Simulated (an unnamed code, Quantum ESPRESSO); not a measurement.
# ZnSe (Stilleite): third-order response

Wanted: vibrational spectra of ZnSe (Stilleite) from linear and non-linear response.

Program: Quantum ESPRESSO 8.0 development, patched. Level of theory: DFT LDA, scalar-relativistic, plane waves, PseudoDojo norm-conserving pseudopotentials. Results are calculated unless marked as measured.

Experimental background.

For ZnSe, zincblende (pure ZnSe, earlier work), “Phonon-based partition of (ZnSe-like) semiconductor mixed crystals on approach to their pressure-induced structural transition” (2020, arxiv:2008.07187) quotes earlier work: Raman mode (TO) about 207 cm⁻¹ [Literature Raman frequency quoted as a normalising parameter in the cross-section model].

Most raw output is cut from this account.

## (1) Starting point

The structure is cubic, space group F-43m (No. 216). The conventional cell has a = 5.668 Å, b = 5.668 Å, c = 5.668 Å, α = 90.00°, β = 90.00°, γ = 90.00°. Nearest to Zn lie 4 Se at 2.45 Å. Nearest to Se lie 4 Zn at 2.45 Å. Farther neighbours and most contacts between anions are not listed.

## (2) A probe with smearing

A cheap run with smearing and empty bands tells whether the crystal has a gap, which decides between fixed occupations and smearing later on.

Input file probe.in:

```
&control
   calculation = 'scf'
   prefix = 'x'
   outdir = './tmp'
   pseudo_dir = './pseudo'
   tprnfor = .true.
   tstress = .true.
   verbosity = 'high'
/
&system
   ibrav = 0
   nat = 2
   ntyp = 2
   ecutwfc = 86.0
   occupations = 'smearing'
   smearing = 'gaussian'
   degauss = 0.01
/
&electrons
   conv_thr = 1.0d-07
   mixing_beta = 0.7
   electron_maxstep = 100
/
ATOMIC_SPECIES
 Zn     65.3800  Zn.upf
 Se     78.9710  Se.upf
CELL_PARAMETERS angstrom
    -2.833800000    0.000000000    2.833800000
     0.000000000    2.833800000    2.833800000
    -2.833800000    2.833800000    0.000000000
ATOMIC_POSITIONS crystal
 Zn     0.000000000   0.000000000   0.000000000
 Se     0.250000000   0.250000000   0.250000000
K_POINTS automatic
 6 6 6 0 0 0
```

Command:

```sh
$ OMP_NUM_THREADS=1 mpirun -n 8 pw.x -nk 8 -in probe.in > probe.out
```

Read from the output:

- volume per atom: 22.76 Å³
- pressure: -3.441 GPa
- gap on the k-mesh: 1.028 eV

A gap of 1.0 eV opens on this mesh, so the crystal is taken as an insulator; the start stands at -3.4 GPa.

## (3) Relaxing the cell and atoms

The harmonic expansion starts where the forces on the atoms vanish, and stress shifts the frequencies, so cell and atoms are relaxed with tight thresholds.

Input file relax.in:

```
&control
   calculation = 'vc-relax'
   prefix = 'x'
   outdir = './tmp'
   pseudo_dir = './pseudo'
   tprnfor = .true.
   tstress = .true.
   forc_conv_thr = 2.0d-05
   etot_conv_thr = 1.0d-07
   nstep = 40
/
&system
   ibrav = 0
   nat = 2
   ntyp = 2
   ecutwfc = 86.0
   occupations = 'fixed'
   nbnd = 20
/
&electrons
   conv_thr = 1.0d-11
   mixing_beta = 0.7
   electron_maxstep = 100
/
&ions
/
&cell
   press_conv_thr = 0.2
/
ATOMIC_SPECIES
 Zn     65.3800  Zn.upf
 Se     78.9710  Se.upf
CELL_PARAMETERS angstrom
    -2.833800000    0.000000000    2.833800000
     0.000000000    2.833800000    2.833800000
    -2.833800000    2.833800000    0.000000000
ATOMIC_POSITIONS crystal
 Zn     0.000000000   0.000000000   0.000000000
 Se     0.250000000   0.250000000   0.250000000
K_POINTS automatic
 10 10 10 0 0 0
```

Command:

```sh
$ OMP_NUM_THREADS=1 mpirun -n 8 pw.x -nk 8 -in relax.in > relax.out
```

Relaxation path:

```tsv
step	energy less that of the first step (eV)	largest force (eV/Å)	pressure (GPa)	volume (Å³)
1	0.0000	0.0000	-3.44	45.51
2	-0.0145	0.0000	-2.42	44.72
3	-0.0261	0.0000	-0.70	43.55
4	-0.0271	0.0000	0.05	43.08
5	-0.0271	0.0000	0.00	43.11
6	-0.0271	0.0000	0.00	43.11
7	-0.0269	0.0000	0.00	43.11
```

```tsv
conventional cell, symmetrised	before	after	change
a (Å)	5.668	5.566	-1.8 %
b (Å)	5.668	5.566	-1.8 %
c (Å)	5.668	5.566	-1.8 %
volume (Å³/atom)	22.76	21.56	-5.3 %
```

The relaxed structure:

```xyz
2
Lattice="-2.7831 0.0000 2.7831 0.0000 2.7831 2.7831 -2.7831 2.7831 0.0000" Properties=species:S:1:pos:R:3 pbc="T T T"
Zn    0.0000    0.0000    0.0000
Se   -1.3916    1.3916    1.3916
```

The last row of the table of steps is pw.x's closing run on a basis chosen anew for the final cell, so its energy can jump.

Numbers from this step:

| Property | Result |
| --- | --- |
| volume per atom | 21.56 Å³ |
| pressure | -0.001 GPa |
| gap on the k-mesh | 1.251 eV |

The volume changes by -5.3 % from the cell with which this run began.

## (4) Self-consistent run for the response

Perturbation theory inherits every error of the wavefunctions, so the threshold is set near the limit of the arithmetic. With a gap, occupations are fixed, which also allows the response to an electric field.

Input file scf.in:

```
&control
   calculation = 'scf'
   prefix = 'x'
   outdir = './tmp'
   pseudo_dir = './pseudo'
   tprnfor = .true.
   tstress = .true.
/
&system
   ibrav = 0
   nat = 2
   ntyp = 2
   ecutwfc = 86.0
   occupations = 'fixed'
   nbnd = 20
/
&electrons
   conv_thr = 1.0d-12
   mixing_beta = 0.7
   electron_maxstep = 100
/
ATOMIC_SPECIES
 Zn     65.3800  Zn.upf
 Se     78.9710  Se.upf
CELL_PARAMETERS angstrom
    -2.783104566    0.000000000    2.783104566
     0.000000000    2.783104566    2.783104566
    -2.783104566    2.783104566    0.000000000
ATOMIC_POSITIONS crystal
 Zn     0.000000000   0.000000000   0.000000000
 Se     0.250000000   0.250000000   0.250000000
K_POINTS automatic
 12 12 12 0 0 0
```

Command:

```sh
$ OMP_NUM_THREADS=1 mpirun -n 8 pw.x -nk 8 -in scf.in > scf.out
```

Read from the output:

```yaml
pressure: 0 GPa
```

The cell stands at 0 GPa, close enough for phonons.

## (5) Linear response at Γ

At q = 0 one unit cell holds all displacements; symmetry groups them into irreducible representations that are solved one by one. The response to a field gives ε∞ and the Born charges, which polar modes need. Third-order response adds the Raman tensors.

Input file ph.in:

```
phonons
&inputph
   prefix = 'x'
   outdir = './tmp'
   fildyn = 'g.dyn'
   tr2_ph = 1.0d-18
   epsil = .true.
   lraman = .true.
   elop = .true.
/
0.000000000000 0.000000000000 0.000000000000
```

Command:

```sh
$ OMP_NUM_THREADS=1 mpirun -n 8 ph.x -nk 8 -in ph.in > ph.out
```

This step gave:

| Item | Value |
| --- | --- |
| miss of the charge sum rule | 0.004550 e |
| largest acoustic frequency at the zone centre before the sum rule | -1.11 cm⁻¹ |
| highest optical zone-centre mode (no LO-TO term) | 218.7 cm⁻¹ |
| lowest optical zone-centre mode | 218.7 cm⁻¹ |
| mean high-frequency dielectric constant | 7.638 |
| largest Born charge in size (third of the trace) | 1.973 e |

Born charge (rows field, columns displacement), before the sum rule (e), principal values of the symmetric part by kind of site:

```tsv
atom	atoms with these values	low	middle	high	mean
Zn1	1	1.97	1.97	1.97	1.97
Se2	1	-1.97	-1.97	-1.97	-1.97
```

In full for Se2:

```
-1.97  0.00  0.00
 0.00 -1.97  0.00
 0.00  0.00 -1.97
```

High-frequency dielectric tensor:

```
7.64 0.00 0.00
0.00 7.64 0.00
0.00 0.00 7.64
```

The acoustic modes at Γ come out as far as 1.1 cm⁻¹ from zero, where they should vanish, a small numerical error; the Born charges miss their sum rule by 0.0046 e, which is good.

## (6) Modes with the sum rule

A rigid shift of the crystal must cost nothing, but grids and finite bases break this; the acoustic sum rule is imposed before the matrix is diagonalised again. With Born charges the intensities follow, and the static dielectric tensor.

Input file dynmat.in:

```
&input
   fildyn = 'g.dyn'
   asr = 'simple'
   fileig = 'dynmat.eig'
   lperm = .true.
/
```

Command:

```sh
$ dynmat.x -in dynmat.in > dynmat.out
```

Numbers from this step:

| Quantity | Value |
| --- | --- |
| mean static dielectric constant | 10.23 |

Unit eigenvectors of the mass-weighted matrix after the sum rule; no LO-TO term. Modes at Γ, with each element's share of the kinetic energy:

```tsv
mode	frequency (cm⁻¹)	symmetry	Zn %	Se %
1	0.0	acoustic	45	55
2	0.0	acoustic	45	55
3	0.0	acoustic	45	55
4	218.7	T2	55	45
5	218.7	T2	55	45
6	218.7	T2	55	45
```

Displacements in mode 5 (218.7 cm⁻¹), the largest set to 1:
```
Zn1  0.00  0.00  1.00
Se2  0.00  0.00 -0.83
```

Degenerate modes summed, no LO-TO term. Lines of the infrared spectrum (strongest = 100):

```tsv
position (cm⁻¹)	lines merged	label	IR intensity, relative
219	3	T2	100
```

Degenerate modes summed. Lines of the Raman spectrum (strongest = 100):

```tsv
position (cm⁻¹)	lines merged	label	Raman activity, relative
219	3	T2	100
```

Static dielectric tensor (ions relaxed, fixed cell):

```
10.23  0.00  0.00
 0.00 10.23  0.00
 0.00  0.00 10.23
```

The rule moves no optical mode by more than 0.1 cm⁻¹.

## (7) Sum rules set otherwise (asr no)

Without the rule the raw error of the acoustic modes shows.

Input file dynmat.in:

```
&input
   fildyn = 'g.dyn'
   asr = 'no'
   fileig = 'dynmat.eig'
   lperm = .true.
/
```

Command:

```sh
$ dynmat.x -in dynmat.in > dynmat.out
```

Zone-centre frequencies as printed; negative means imaginary. Modes:

```tsv
mode	frequency (cm⁻¹)
1	-1.11
2	-1.11
3	-1.11
4	218.7
5	218.7
6	218.7
```

Against the first rule no mode moves by more than 1.2 cm⁻¹.

## (8) Sum rules set otherwise (asr crystal)

The rule can be imposed in more than one way; the choices should agree where the raw error is small.

Input file dynmat.in:

```
&input
   fildyn = 'g.dyn'
   asr = 'crystal'
   fileig = 'dynmat.eig'
   lperm = .true.
/
```

Command:

```sh
$ dynmat.x -in dynmat.in > dynmat.out
```

Zone-centre frequencies as printed; negative means imaginary. Modes:

```tsv
mode	frequency (cm⁻¹)
1	0
2	0
3	0
4	218.7
5	218.7
6	218.7
```

Against the first rule no mode moves by more than 0.1 cm⁻¹.

## (9) Modes along a direction of q (1 0 0)

A longitudinal polar mode sets up a macroscopic field that stiffens it; the term hangs on the direction from which q goes to zero.

Input file dynmat.in:

```
&input
   fildyn = 'g.dyn'
   asr = 'simple'
   fileig = 'dynmat.eig'
   q(1) = 1.0
   q(2) = 0.0
   q(3) = 0.0
/
```

Command:

```sh
$ dynmat.x -in dynmat.in > dynmat.out
```

This step gave:

| Item | Value |
| --- | --- |
| highest mode moved by the LO-TO term | 253.1 cm⁻¹ |

Zone-centre frequencies as printed; negative means imaginary. Modes:

```tsv
mode	frequency (cm⁻¹)
1	0
2	0
3	0
4	218.7
5	218.7
6	253.1
```

The field moves one mode, from 219 to 253 cm⁻¹; the others stay.

## (10) Cross-check with the unnamed code

A second program on the same cell, potentials, cutoff and meshes tests the implementation of the phonon response, not its convergence. Its field response is summed in its own way. Its k mesh is centred on Γ.

This step: DFT LDA, scalar-relativistic, plane waves, PseudoDojo norm-conserving pseudopotentials (unnamed code).

Input file input.yaml:

```yaml
crystal:
  lattice:
    - [-2.783104566, 0.0, 2.783104566]
    - [0.0, 2.783104566, 2.783104566]
    - [-2.783104566, 2.783104566, 0.0]
  atoms:
    - { symbol: Zn, position: [0.0, 0.0, 0.0] }
    - { symbol: Se, position: [0.25, 0.25, 0.25] }
kpoints:
  mp_grid: { grid: [12, 12, 12] }
hamiltonian:
  xc: lda
  pseudopotentials: { kind: nc, accuracy: standard }
scf:
  occupations: { method: fixed }
output:
  eigenvalues: true
basis:
  ecutwfc: 1170.09
phonons:
  method: dfpt
  dielectric: true
  rigid_motions: translations
  raman: true
```

Command:

```sh
$ dft run input.yaml --threads 8 --pin off --max-ram 16384MiB --backend cpu --events-out ev --progress --plain --runs-dir out
```

Run time: 5.7 min. Hardware: 8 threads; peak memory 3.9 GiB.

This step gave:

```yaml
sum_rule_residual_before_enforcement: 3.98e-4 eV/Å²
miss_of_the_charge_sum_rule: 6.80e-5 e
estimated_error_of_the_dielectric_tensor: 0.02027
estimated_error_of_the_born_charges: 0.02081 e
mean_high_frequency_dielectric_constant: 7.522
largest_born_charge_in_size_third_of_the_trace: 1.967 e
mean_static_dielectric_constant: 10.10
highest_mode_moved_by_the_lo_to_term: 253.5 cm⁻¹
```

Transverse modes. Lines of the infrared spectrum (strongest = 100):

```tsv
position (cm⁻¹)	label	IR intensity ((D/Å)²/amu), degenerate modes summed, relative
219	T2	100
```

Activity x (w_L - w)^4 (n + 1)/w, 532 nm, 300 K. Raman lines, with heights relative to the strongest:

```tsv
position (cm⁻¹)	label	Stokes intensity, strongest 100
219	T2	100
```

The log warns that the force constants on this k mesh are to be taken as unconverged.

## (11) The two compared: QE PseudoDojo and the unnamed code, PseudoDojo

Worked out from the results:

| Property | Result |
| --- | --- |
| root-mean-square difference | 0.01 cm⁻¹ |
| largest difference | 0.01 cm⁻¹ |

Frequencies side by side, by row:

```tsv
q (reciprocal lattice)	mode	QE PseudoDojo (cm⁻¹)	unnamed code, PseudoDojo (cm⁻¹)
0 0 0	1	0	0
0 0 0	2	0	0
0 0 0	3	0	0
0 0 0	4	218.7	218.7
0 0 0	5	218.7	218.7
0 0 0	6	218.7	218.7
```

The two runs side by side. Further quantities:

```tsv
quantity	QE PseudoDojo	unnamed code, PseudoDojo
mean ε∞	7.638	7.522
largest Born charge in size (e; the first before, the second after the charge sum rule)	1.973	1.967
summed IR intensity ((D/Å)²/amu)	7.515	7.488
summed Raman activity (Å⁴/amu)	2.2	1.59
```

At the zone centre the largest difference (acoustic modes at Γ apart) is 0.005 % of the highest mode; the summed Raman activity differs by 38 %.

## (12) Summary of results

| Quantity | Value |
| --- | --- |
| space group after relaxation | F-43m |
| volume per atom | 21.6 Å³ |
| gap on the k-mesh | 1.25 eV |
| highest optical zone-centre mode (no LO-TO term) | 218.7 cm⁻¹ |
| highest mode moved by the LO-TO term | 253.1 cm⁻¹ |
| mean high-frequency dielectric constant | 7.64 |
| largest Born charge in size (third of the trace) | 1.97 e |
| mean static dielectric constant | 10.2 |
| imaginary optical modes at the zone centre (no q mesh in this session) | none |
| largest difference from the unnamed code, PseudoDojo | 0.01 cm⁻¹ |

In words: The largest Raman activity of ZnSe (Stilleite) lies at 219 cm⁻¹ and the strongest infrared line at 219 cm⁻¹ (transverse modes). At the LDA level the optical modes of ZnSe (Stilleite) at the zone centre (no LO-TO term) lie at 219 cm⁻¹. Along the directions run, the highest mode that the macroscopic field moves lies at 253 cm⁻¹. Lattice motion raises the mean dielectric constant from 7.638 to 10.23. The Raman intensities rest on static tensors of the transverse modes; green light lies near or above this gap, where resonance changes them. The Born charge of Zn is 1.968 e against a formal charge of +2, close to the ionic value. The Lyddane-Sachs-Teller relation holds: (ωLO/ωTO)² is 1.34 and ε₀/ε∞ is 1.34. QE PseudoDojo and the unnamed code, PseudoDojo agree to 0.01 cm⁻¹ (0.005 % of the highest mode compared) on all solved modes but the acoustic ones at Γ, without the LO-TO term. These are harmonic frequencies at zero temperature: anharmonic shifts and linewidths and thermal expansion are left out. The unnamed code's log warns that force constants on this k mesh are to be taken as unconverged, an error that the frequencies of both programs share. The build is a development version in which the Raman tensors of release 7.5 are mended; dynmat.x leaves out the electro-optic term of LO lines.

Computed beside measured:

| quantity | measured | LDA PseudoDojo norm-conserving, Quantum ESPRESSO |
| --- | --- | --- |
| Raman mode, TO (cm⁻¹) | 207 | 219 (+5.7 %) |

Measured values from arxiv:2008.07187 (2020).

Verdict: The Raman mode is off by +5.7 %: fair agreement. The grades are ours: good and fair within 3 and 7 % for the Raman mode. Zero-point motion and thermal expansion are not in the computed Raman mode. Limits of convergence are named above.

[Host names and launcher messages were left out of these logs when they were recorded.]

[Logs are printed without paths, hosts, clocks, repeated set-up lines and the standing remarks that a program may print on its own settings, such as how far it seeks lower states.]

[Hosts, paths, dates, database ids (printed as entryN), source tags and the programs' standing remarks are cut or masked in the printed files.]
